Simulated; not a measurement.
# SmPbCu: unfolded bands, part 2 of 2

Wanted: the spectral function A(k,E) of SmPbCu along the parent's path. Spin–orbit coupling is left out of the bands unless a step names it.

DFT, LDA+U, plane-wave PAW, default files, scalar-relativistic.

So far: Starting point; Effective bands.

In doubt: a part-filled 4f shell, where there is one, can sit in one of many states, so energies may not be the lowest and differences between runs may mislead.

## Step 2: Effective bands (continued)

The electronic bands at the labelled points (eV, zero at the Fermi level; # counts the bands kept):

| point | up #27 | up #28 | up #29 | up #30 | down #14 | down #15 | down #17 | down #18 |
| --- | --- | --- | --- | --- | --- | --- | --- | --- |
| Γ | -0.42 | 0.89 | 1.54 | 1.67 | -0.19 | -0.16 | 1.44 | 1.81 |
| 0.40 of the way | -0.45 | -0.28 | 0.12 | 0.82 | -1.67 | -0.89 | 0.14 | 0.93 |
| M | -1.05 | -0.93 | -0.37 | 0.03 | -2.40 | -1.28 | -0.36 | -0.22 |
| 0.40 of the way | -1.01 | -0.90 | -0.83 | -0.44 | -2.47 | -1.29 | -0.57 | -0.41 |
| K | -1.20 | -0.96 | -0.66 | -0.58 | -2.53 | -2.52 | -0.43 | -0.41 |
| 0.40 of the way | -1.08 | -0.91 | -0.59 | -0.01 | -2.18 | -1.42 | -0.51 | 0.16 |
| Γ | -0.42 | 0.89 | 1.54 | 1.67 | -0.19 | -0.16 | 1.44 | 1.81 |
| 0.40 of the way | -0.26 | 0.54 | 1.34 | 1.49 | -0.08 | -0.05 | 1.36 | 1.39 |
| A | 0.42 | 0.42 | 0.44 | 0.44 | -1.11 | 0.48 | 0.50 | 0.50 |
| 0.40 of the way | -0.43 | -0.43 | 0.02 | 0.02 | -1.53 | -0.41 | 0.02 | 0.02 |
| L | -0.62 | -0.62 | 0.09 | 0.09 | -2.52 | -0.79 | 0.28 | 0.28 |
| 0.40 of the way | -0.91 | -0.91 | 0.08 | 0.08 | -2.53 | -1.21 | 0.26 | 0.26 |
| H | -1.21 | -1.21 | 0.03 | 0.03 | -2.56 | -1.84 | 0.23 | 0.23 |
| 0.60 of the way | -0.56 | -0.56 | -0.06 | -0.06 | -1.69 | -0.63 | 0.05 | 0.05 |
| A | 0.42 | 0.42 | 0.44 | 0.44 | -1.11 | 0.48 | 0.50 | 0.50 |
| jump to L | -0.62 | -0.62 | 0.09 | 0.09 | -2.52 | -0.79 | 0.28 | 0.28 |
| 0.40 of the way | -0.96 | -0.26 | -0.18 | -0.14 | -2.49 | -1.09 | -0.05 | 0.02 |
| M | -1.05 | -0.93 | -0.37 | 0.03 | -2.40 | -1.28 | -0.36 | -0.22 |
| jump to H | -1.21 | -1.21 | 0.03 | 0.03 | -2.56 | -1.84 | 0.23 | 0.23 |
| 0.40 of the way | -1.21 | -1.19 | -0.27 | -0.23 | -2.55 | -2.35 | -0.06 | -0.05 |
| K | -1.20 | -0.96 | -0.66 | -0.58 | -2.53 | -2.52 | -0.43 | -0.41 |

Of the projections kept (Pb s, Pb p, Sm s, Sm d, Sm f, Cu s, Cu d, not projected), the largest for each band there; the rest of the weight can lie on other orbitals:

| point | up #27 | up #28 | up #29 | up #30 | down #14 | down #15 | down #17 | down #18 |
| --- | --- | --- | --- | --- | --- | --- | --- | --- |
| Γ | Sm d 0.51 | Sm d 0.91 | Cu s 0.66 | Sm d 0.87 | Sm d 0.48 | Sm d 0.47 | Sm d 0.90 | Pb p 0.78 |
| M | Sm f 0.88 | Sm d 0.48 | Pb p 0.65 | Pb p 0.71 | Cu d 0.68 | Sm d 0.49 | Pb p 0.83 | Pb p 0.87 |
| K | Sm f 0.96 | Pb p 0.89 | Pb p 0.46 | Pb p 0.42 | Cu d 0.89 | Cu d 0.89 | Pb p 0.54 | Pb p 0.54 |
| Γ | Sm d 0.51 | Sm d 0.91 | Cu s 0.66 | Sm d 0.87 | Sm d 0.48 | Sm d 0.47 | Sm d 0.90 | Pb p 0.78 |
| A | Sm d 0.45 | Sm d 0.45 | Sm d 0.45 | Sm d 0.45 | Pb p 0.39 | Pb p 0.44 | Pb p 0.45 | Pb p 0.45 |
| L | Pb p 0.37 | Pb p 0.37 | Pb p 0.55 | Pb p 0.55 | Cu d 0.93 | Pb p 0.61 | Pb p 0.64 | Pb p 0.64 |

Peaks of A(k,E) at the labelled points: for each region the eleven nearest the zero at most, each over 6 % of that point's highest, and the highest may be left out; weight and spread sum the levels within three half widths or 0.3 eV, so near peaks share levels. Peaks of the spectral function, the first 40 of 51 rows:

| point | weight on | E (eV) | A (1/eV) | weight near the peak | rms spread of levels (eV) |
| --- | --- | --- | --- | --- | --- |
| Γ | total | -3.34 | 7.708 | 4.054 | 0.122 |
| Γ | total | -3.14 | 7.697 | 4.039 | 0.121 |
| Γ | total | -2.76 | 12.59 | 5.506 | 0.092 |
| Γ | total | -1.28 | 9.477 | 4.942 | 0.125 |
| Γ | total | -0.42 | 7.021 | 3.679 | 0.125 |
| Γ | total | -0.18 | 6.842 | 3.679 | 0.125 |
| Γ | total | 0.9 | 3.572 | 0.958 | 0 |
| Γ | total | 1.48 | 5.882 | 2.806 | 0.114 |
| M | total | -4.48 | 2.881 | 1.379 | 0.089 |
| M | total | -2.68 | 16.56 | 8.823 | 0.119 |
| M | total | -1.4 | 11.71 | 6.027 | 0.123 |
| M | total | -0.64 | 1.223 | 0.384 | 0.23 |
| M | total | -0.22 | 4.013 | 2.062 | 0.138 |
| M | total | 0.04 | 4.232 | 2.855 | 0.195 |
| M | total | 0.26 | 3.871 | 1.893 | 0.115 |
| M | total | 0.68 | 3.341 | 0.927 | 0 |
| M | total | 1.66 | 3.174 | 0.917 | 0 |
| K | total | -8.42 | 4.58 | 2.117 | 0.073 |
| K | total | -8.32 | 4.561 | 2.117 | 0.073 |
| K | total | -3.92 | 3.954 | 1.838 | 0.09 |
| K | total | -3.78 | 4.087 | 1.838 | 0.09 |
| K | total | -3.22 | 4.707 | 1.795 | 0.138 |
| K | total | -2.62 | 20.21 | 10.12 | 0.11 |
| K | total | -1.28 | 11.99 | 5.963 | 0.1 |
| A | total | -3.32 | 10.65 | 5.946 | 0.156 |
| A | total | -3.16 | 8.809 | 4.961 | 0.11 |
| A | total | -2.76 | 12.59 | 5.494 | 0.092 |
| A | total | -1.62 | 8.653 | 3.916 | 0.089 |
| A | total | -1.52 | 8.303 | 4.023 | 0.097 |
| A | total | -1.2 | 7.741 | 3.029 | 0.106 |
| A | total | -0.42 | 0.911 | 0.321 | 0.125 |
| A | total | -0.18 | 0.823 | 0.321 | 0.125 |
| L | total | -8.64 | 3.311 | 1.468 | 0.109 |
| L | total | -8.2 | 1.281 | 0.582 | 0.108 |
| L | total | -4.62 | 1.389 | 0.621 | 0.089 |
| L | total | -4.46 | 1.408 | 0.621 | 0.089 |
| L | total | -3.38 | 3.48 | 1.38 | 0.13 |
| L | total | -2.68 | 17.21 | 9.177 | 0.124 |
| L | total | -1.48 | 14.82 | 6.973 | 0.114 |
| L | total | -0.64 | 4.478 | 3.616 | 0.23 |

The DOS has structure finer than the step of the table below, so its rows give means over 1 eV, whole bins alone (the curve runs from -20.2 to 1.43 eV). Peaks (eV: height): total -18.4: 30.6, -16.3: 94.1, -2.7: 45.8, -1.5: 31.5; Cu 3d -2.7: 43.9; Sm 4f -1.5: 28.4; Pb 6p -3.8: 1.52, -3.0: 1.97, -1.6: 1.56, -0.3: 2.61; Sm 5d -8.5: 1.54, -2.6: 0.977, 0.0: 1.62, 1.2: 2.07.

* holds the states left over by the projection beside any projected weight of its own, shared among the starred shells. Table of DOS by E, zero at the Fermi level; means over each step; 7 of 12 lines; values in states/eV/cell:

| E (eV) | total | Cu 3d | Sm 4f | Pb 6p | Sm 5d | Pb 6s | Cu 4s |
| --- | --- | --- | --- | --- | --- | --- | --- |
| -19 | 1.38 | 0.00123 | 1.9e-4 | 0.0252 | 0.00721 | 0.00775 | 0.00820 |
| -18 | 4.62 | 0.00449 | 5.1e-4 | 0.0557 | 0.0147 | 0.00802 | 0.00931 |
| -17 | 5.70 | 0.00878 | 8.7e-4 | 0.0744 | 0.0255 | 0.0207 | 0.0223 |
| -16 | 20.3 | 0.0212 | 0.00448 | 0.0359 | 0.0595 | 0.00624 | 0.0213 |
| -15 | 0 | 0 | 0 | 0 | 0 | 0 | 0 |
| -14 | 0 | 0 | 0 | 0 | 0 | 0 | 0 |
| -13 | 0 | 0 | 0 | 0 | 0 | 0 | 0 |
| -12 | 0 | 0 | 0 | 0 | 0 | 0 | 0 |
| -11 | 0 | 0 | 0 | 0 | 0 | 0 | 0 |
| -10 | 0.0818 | 7.2e-4 | 7.1e-5 | 6.7e-4 | 4.1e-4 | 0.0384 | 0.0132 |
| -9 | 2.59 | 0.0641 | 0.0105 | 0.0297 | 0.336 | 1.61 | 0.208 |
| -8 | 1.33 | 0.0450 | 0.00544 | 0.00626 | 0.220 | 0.938 | 0.0501 |
| -7 | 0 | 0 | 0 | 0 | 0 | 0 | 0 |
| -6 | 0 | 0 | 0 | 0 | 0 | 0 | 0 |
| -5 | 0.0225 | 0.00124 | 7.6e-5 | 0.00816 | 0.00549 | 1.9e-4 | 0.00402 |
| -4 | 2.88 | 0.613 | 0.0371 | 0.964 | 0.455 | 0.0559 | 0.499 |
| -3 | 18.0 | 15.8 | 0.177 | 0.955 | 0.539 | 0.0537 | 0.197 |
| -2 | 6.58 | 2.22 | 2.76 | 0.712 | 0.413 | 0.100 | 0.181 |
| -1 | 12.2 | 0.504 | 8.77 | 1.63 | 0.829 | 0.0685 | 0.0986 |
| 0 | 3.96 | 0.350 | 0.207 | 1.93 | 1.21 | 0.0304 | 0.0378 |

Sums over each group's atoms; a table of it gives point samples, which can step over narrow peaks. DOS of the group against E, zero at the Fermi level; 7 of 9 lines; values in states/eV:

| E (eV) | Cu5: Cu 3d | Sm3: Sm 4f | Pb1: Pb 6p | Sm3: Sm 5d | Pb1: Pb 6s | Cu5: Cu 4s | Sm3: Sm 6s |
| --- | --- | --- | --- | --- | --- | --- | --- |
| -18 | 0 | 0 | 0 | 0 | 0 | 0 | 0 |
| -17 | 0.00473 | 2.9e-4 | 0.0477 | 0.00981 | 0.0147 | 0.0135 | 0.00327 |
| -16 | 0.00727 | 0.00132 | 0.0510 | 0.0252 | 0.00736 | 0.00743 | 0.0113 |
| -15 | 0 | 0 | 0 | 0 | 0 | 0 | 0 |
| -14 | 0 | 0 | 0 | 0 | 0 | 0 | 0 |
| -13 | 0 | 0 | 0 | 0 | 0 | 0 | 0 |
| -12 | 0 | 0 | 0 | 0 | 0 | 0 | 0 |
| -11 | 0 | 0 | 0 | 0 | 0 | 0 | 0 |
| -10 | 0 | 0 | 0 | 0 | 0 | 0 | 0 |
| -9 | 0.0275 | 0.00529 | 0.0288 | 0.102 | 0.911 | 0.185 | 0.270 |
| -8 | 0.00118 | 1.4e-4 | 1.6e-4 | 0.00141 | 0.0270 | 0.00191 | 1.8e-4 |
| -7 | 0 | 0 | 0 | 0 | 0 | 0 | 0 |
| -6 | 0 | 0 | 0 | 0 | 0 | 0 | 0 |
| -5 | 0 | 0 | 0 | 0 | 0 | 0 | 0 |
| -4 | 0.411 | 0.0395 | 1.09 | 0.566 | 0.0584 | 0.598 | 0.195 |
| -3 | 15.0 | 0.167 | 1.51 | 0.612 | 0.0243 | 0.0255 | 0.231 |
| -2 | 1.12 | 0.458 | 0.591 | 0.316 | 0.102 | 0.151 | 0.115 |
| -1 | 0.414 | 5.18 | 1.72 | 0.865 | 0.0742 | 0.105 | 0.180 |
| 0 | 0.415 | 0.191 | 2.25 | 1.45 | 0.0265 | 0.0275 | 0.0335 |
| 1 | 0.0757 | 0.0241 | 0.284 | 1.13 | 0.0126 | 0.0315 | 0.0444 |

Simulated valence spectra by photon energy, shown to 13 eV, since a deeper line would dwarf them at some energies; the 100 % can be that line's tail at the edge; this run's widths, added to any smearing of the DOS itself: Gaussian 0.6 eV, Lorentzian 0.05 eV plus 0.03 an eV of depth. Intensity against binding energy, zero at the Fermi level; values in % of the maximum within 13 eV:

| binding energy (eV) | 21.2 eV | 150 eV | 600 eV | 1486.7 eV | 8047.8 eV |
| --- | --- | --- | --- | --- | --- |
| -1.0 | 0.482 | 0.414 | 0.376 | 0.480 | 1.57 |
| -0.5 | 2.20 | 0.799 | 0.756 | 1.03 | 4.33 |
| 0.0 | 19.6 | 3.43 | 3.47 | 5.56 | 32.9 |
| 0.5 | 32.0 | 10.1 | 10.2 | 13.4 | 57.0 |
| 1.0 | 36.1 | 55.6 | 55.8 | 57.4 | 70.9 |
| 1.5 | 38.8 | 92.2 | 91.7 | 91.7 | 77.7 |
| 2.0 | 28.2 | 32.5 | 27.3 | 27.8 | 38.9 |
| 2.5 | 81.8 | 79.2 | 50.9 | 49.1 | 52.8 |
| 3.0 | 79.4 | 72.7 | 46.4 | 45.0 | 56.2 |
| 3.5 | 31.1 | 18.8 | 12.6 | 14.1 | 44.5 |
| 4.0 | 16.8 | 5.13 | 3.92 | 5.84 | 34.6 |
| 4.5 | 5.17 | 1.48 | 1.19 | 1.93 | 11.9 |
| 5.0 | 1.23 | 0.641 | 0.509 | 0.791 | 4.16 |
| 5.5 | 0.630 | 0.410 | 0.341 | 0.591 | 3.40 |
| 6.0 | 0.471 | 0.300 | 0.268 | 0.538 | 3.59 |
| 6.5 | 0.434 | 0.236 | 0.231 | 0.542 | 4.18 |
| 7.0 | 0.519 | 0.203 | 0.223 | 0.605 | 5.49 |
| 7.5 | 1.01 | 0.213 | 0.276 | 0.858 | 9.79 |
| 8.0 | 4.74 | 0.467 | 0.745 | 2.54 | 38.1 |
| 8.5 | 12.8 | 1.03 | 1.76 | 6.13 | 98.0 |
| 9.0 | 6.84 | 0.620 | 1.09 | 3.94 | 62.1 |
| 9.5 | 1.80 | 0.248 | 0.447 | 1.73 | 24.2 |
| 10.0 | 0.579 | 0.137 | 0.257 | 1.07 | 11.5 |
| 10.5 | 0.282 | 0.109 | 0.224 | 1.00 | 9.07 |
| 11.0 | 0.182 | 0.103 | 0.235 | 1.11 | 9.47 |
| 11.5 | - | 0.105 | 0.264 | 1.30 | 10.8 |
| 12.0 | - | 0.113 | 0.311 | 1.58 | 13.0 |
| 12.5 | - | 0.128 | 0.381 | 1.98 | 16.2 |

Maxima picked by a test of local sharpness, so broad peaks and shoulders can be missing; peaks within 0.45 eV of a curve's cut are left out. Valence peaks, by row:

| photon energy (eV) | binding energy (eV) | height (% of the maximum within 13 eV) | main shell | its share (%) |
| --- | --- | --- | --- | --- |
| 21.2 | 8.55 | 12.96 | Sm 5d | 63 |
| 21.2 | 2.75 | 100 | Cu 3d | 85.44 |
| 21.2 | 1.3 | 41.84 | Sm 4f | 44.3 |
| 150 | 16.3 | 10.34 | Pb 5d | 86.42 |
| 150 | 2.7 | 96.54 | Cu 3d | 97.25 |
| 150 | 1.35 | 100 | Sm 4f | 95.23 |
| 600 | 18.4 | 7.129 | Sm 5p | 83.06 |
| 600 | 16.3 | 39.65 | Pb 5d | 88.04 |
| 600 | 2.7 | 61.49 | Cu 3d | 94.74 |
| 600 | 1.35 | 100 | Sm 4f | 96.36 |
| 1487 | 18.4 | 34.38 | Sm 5p | 80.33 |
| 1487 | 16.3 | 222.7 | Pb 5d | 90.27 |
| 1487 | 8.55 | 6.251 | Pb 6s | 62.35 |
| 1487 | 2.7 | 58.99 | Cu 3d | 90.73 |
| 1487 | 1.35 | 100 | Sm 4f | 94.02 |
| 8048 | 18.4 | 390.2 | Sm 5p | 87.03 |
| 8048 | 16.3 | 1743 | Pb 5d | 84.8 |
| 8048 | 8.55 | 100 | Pb 6s | 87.42 |
| 8048 | 2.75 | 61.73 | Cu 3d | 47.03 |
| 8048 | 1.3 | 84.53 | Sm 4f | 50.93 |

Shapes are the site's partial DOS without matrix elements, which overweights lines from ligand s bands. Table of intensity, Cu L-alpha by emission energy less the core level's binding energy, zero at the Fermi level; read off at these points:

| emission energy less the core level's binding energy (eV) | intensity, Cu L-alpha (% of the unpolarised maximum) |
| --- | --- |
| -20.00 | 0.0635 |
| -19.50 | 0.0713 |
| -19.00 | 0.0850 |
| -18.50 | 0.102 |
| -18.00 | 0.107 |
| -17.50 | 0.120 |
| -17.00 | 0.162 |
| -16.50 | 0.213 |
| -16.00 | 0.197 |
| -15.50 | 0.151 |
| -15.00 | 0.136 |
| -14.50 | 0.136 |
| -14.00 | 0.144 |
| -13.50 | 0.155 |
| -13.00 | 0.169 |
| -12.50 | 0.186 |
| -12.00 | 0.208 |
| -11.50 | 0.234 |
| -11.00 | 0.268 |
| -10.50 | 0.314 |
| -10.00 | 0.385 |
| -9.50 | 0.520 |
| -9.00 | 0.793 |
| -8.50 | 1.05 |
| -8.00 | 0.910 |
| -7.50 | 0.857 |
| -7.00 | 0.989 |
| -6.50 | 1.24 |
| -6.00 | 1.65 |
| -5.50 | 2.34 |
| -5.00 | 3.64 |
| -4.50 | 6.59 |
| -4.00 | 14.5 |
| -3.50 | 36.3 |
| -3.00 | 84.6 |
| -2.78 | 99.3 |
| -2.50 | 87.2 |
| -2.00 | 35.2 |
| -1.50 | 15.4 |
| -1.00 | 8.89 |
| -0.50 | 5.94 |
| 0.00 | 3.82 |
| 0.50 | 2.10 |
| 1.00 | 1.38 |

The spectra weight each projected shell by its atomic cross section (Dirac–Hartree–Slater) and angular factor, for unpolarised light with the analyser at 54.7° from the beam. Broadening, on top of any smearing of the DOS itself: a Gaussian of 0.6 eV and a Lorentzian of 0.05 eV plus 0.03 times the binding energy (full widths), Fermi edge at 300 K. Curves are cut 10 eV under the photon energy, above any shell that the free atom's threshold puts out of reach, or at the lower edge of the window: 11.2 eV at 21.2 eV, 20.2 eV at 150 eV, 20.2 eV at 600 eV, 20.2 eV at 1486.7 eV and 20.2 eV at 8047.8 eV. A star in tables and legends marks shells that hold the states left over by the projection (0.3 % of the filled ones), a stand-in for orbitals that the files don't project on. Dipole terms alone, which is rough above 3 keV; no background, satellites or final-state effects.

Share of each shell in the spectrum's area (%), by photon energy:

| shell | 21.2 eV | 150 eV | 600 eV | 1486.7 eV | 8047.8 eV |
| --- | --- | --- | --- | --- | --- |
| Pb 6s | 2.6 | 0.2 | 0.5 | 1.0 | 3.7 |
| Pb 6p | 16.0 | 0.2 | 0.5 | 1.2 | 3.5 |
| Pb 5d | 0.0 | 5.8 | 21.5 | 53.2 | 61.3 |
| Sm 5p | 0.0 | 2.1 | 7.2 | 14.4 | 27.7 |
| Sm 5d | 27.2 | 0.1 | 1.0 | 1.4 | 0.8 |
| Sm 4f | 8.5 | 42.3 | 40.3 | 16.9 | 1.2 |
| Cu 3d | 45.4 | 49.3 | 28.8 | 11.4 | 1.0 |

Cross sections used, in Mb an electron:

| shell | 21.2 eV | 150 eV | 600 eV | 1486.7 eV | 8047.8 eV |
| --- | --- | --- | --- | --- | --- |
| Pb 6s | 0.31 | 0.010 | 0.0019 | 4.9e-4 | 2.6e-5 |
| Pb 6p | 0.99 | 0.0060 | 9.7e-4 | 2.8e-4 | 1.3e-5 |
| Pb 5d | - | 0.051 | 0.012 | 0.0037 | 6.5e-5 |
| Sm 5p | - | 0.031 | 0.0067 | 0.0017 | 5.1e-5 |
| Sm 5d | 2.7 | 0.0044 | 0.0029 | 5.5e-4 | 4.5e-6 |
| Sm 4f | 0.24 | 0.61 | 0.037 | 0.0019 | 2.2e-6 |
| Cu 3d | 0.80 | 0.44 | 0.016 | 8.0e-4 | 1.0e-6 |

At the Fermi level the DOS is 5.04 states/eV a cell, and on the broadened curves Pb 6p holds 49 % of the total there.

## Step 3: Another try

In this try the input is made faulty on purpose, to show what that does.

This step: DFT, LDA+U, plane-wave PAW, default files, scalar-relativistic; changed: kpoints.mp_grid.grid = [0, 12, 6], scf.max_iter = 80.

input.yaml

```yaml
crystal:
  lattice:
    - [4.6188096556, 0.0, 0.0]
    - [-2.3094048278, 4.000006497, 0.0]
    - [0.0, 0.0, 7.713185]
  atoms:
    - { symbol: Pb, position: [0.3333333333, 0.6666666667, 0.75] }
    - { symbol: Pb, position: [0.6666666667, 0.3333333333, 0.25] }
    - { symbol: Sm, position: [0.0, 0.0, 0.5], spin: 5.0 }
    - { symbol: Sm, position: [0.0, 0.0, 0.0], spin: 5.0 }
    - { symbol: Cu, position: [0.3333333333, 0.6666666667, 0.25], spin: 0.6 }
    - { symbol: Cu, position: [0.6666666667, 0.3333333333, 0.75], spin: 0.6 }
magnetization:
  spin_polarized: true
kpoints:
  mp_grid: { grid: [0, 12, 6] }
scf:
  occupations: { method: fermi_dirac, width: 0.05 }
  n_extra_bands: 10
  max_iter: 80
hamiltonian:
  xc: lda
  pseudopotentials: { kind: paw }
  hubbard: [{ species: Sm, l: f, u_eff: 6 }]
output:
  forces: true
  stress: true
  eigenstates:
    kpoints:
      - [0.0, 0.0, 0.0]
      - [0.125, 0.0, 0.0]
      - [0.25, 0.0, 0.0]
      - [0.375, 0.0, 0.0]
      - [0.5, 0.0, 0.0]
      - [0.4166665, 0.1666665, 0.0]
      - [0.333333, 0.333333, 0.0]
      - [0.24999975, 0.24999975, 0.0]
      - [0.1666665, 0.1666665, 0.0]
      - [0.08333325, 0.08333325, 0.0]
      - [0.0, 0.0, 0.25]
      - [0.0, 0.0, 0.5]
      - [0.0, 0.0, -0.25]
    e_range: [-9.0, 4.0]
    unfold: { supercell_matrix: [[1, 0, 0], [0, 1, 0], [0, 0, 2]] }
```

The run is started by

```
> dft run input.yaml --threads 4 --pin off --max-ram 10240MiB --backend cpu --events-out ev --progress --plain --runs-dir out
```

Numbers of over 12 decimals in the logs are rounded to 6 here.

The log of the run:

```text
Error: invalid value for `kpoints.mp_grid.grid`: each dimension must be in 1..=255
```

The job ended after 0.17 s (4 threads of Intel Xeon Platinum 8488C (Sapphire Rapids), shared host; peak memory 0.14 GiB).

The run ended with an error.

The program's message: “Error: invalid value for `kpoints.mp_grid.grid`: each dimension must be in 1..=255”

The change that led to it: kpoints.mp_grid.grid = [0, 12, 6].

## Step 4: Outcome

| Property | Result |
| --- | --- |
| least gap of the main run, on its meshes and path | under 0.05 eV or none |
| weight of the stored levels near the edges (6 eV each way at most) held by levels of under half a state | 23 %, in 10.8 levels a point |
| strongest listed peak within 13 eV of the zero, at 1486.7 eV | 1.4 eV binding, mostly Sm 4f |
| strongest listed peak within 13 eV of the zero, at 21.2 eV | 2.8 eV binding, mostly Cu 3d |
| Sm 4f centre of the filled part | -1.39 eV (6.0 states an atom) |

In SmPbCu, 44 % of the unfolded weight of the stored levels near the edges (6 eV each way at most) lies in levels of weight 0.8 or more, which follow one band of the small cell, and 23 % in levels under 0.5 (counting the strongest levels, 40 or so a point); close or degenerate levels can share a band's weight without a visible splitting, and the cell has no clear gap on its mesh. At 21.2 eV the valence spectrum has its highest listed peaks within 10.8 eV at 1.3 eV (mixed, Sm 4f leading) and 2.8 eV (Cu 3d). At 1486.7 eV the valence spectrum has its highest listed peaks within 13 eV at 1.4 eV (Sm 4f) and 2.7 eV (Cu 3d), and the deeper Pb 5d line at 16.3 eV is higher still (without the spin–orbit splitting that a measurement shows). The shell named is the one with most of the intensity, cross sections included, not always the one with most states there. The state is magnetic, reached from one typed start; no other magnetic start was tried. The structure comes from a computed Materials Project entry, not from a measurement. Band theory can't give the multiplets or the screened and unscreened peaks that open f shells show in photoemission, so the f part is a rough guide. Spin–orbit coupling is left out, which matters for the heavy atoms here. The small cell is a construct: the lattice that results if the sites told apart by the superstructure are taken as alike. No such crystal need exist. Point labels of the unfolded spectra are those of the small cell's ideal zone; band tables of other cells use their own zones, and a strained cell shifts the points a little. In an ordered cell, fractional weights come from the new period, which folds the small cell's bands onto each other and mixes them.

[Logs are printed without paths, hosts, clocks, repeated set-up lines and the standing remarks that a program may print on its own settings, such as how far it seeks lower states.]

[Hosts, paths, dates, database ids (printed as entryN), source tags and the programs' standing remarks are cut or masked in the printed files.]

[Maps of the electrostatic potential energy from the program leave out the sawtooth potential of an applied field or a dipole correction, so their vacuum need not be flat; work functions include it.]
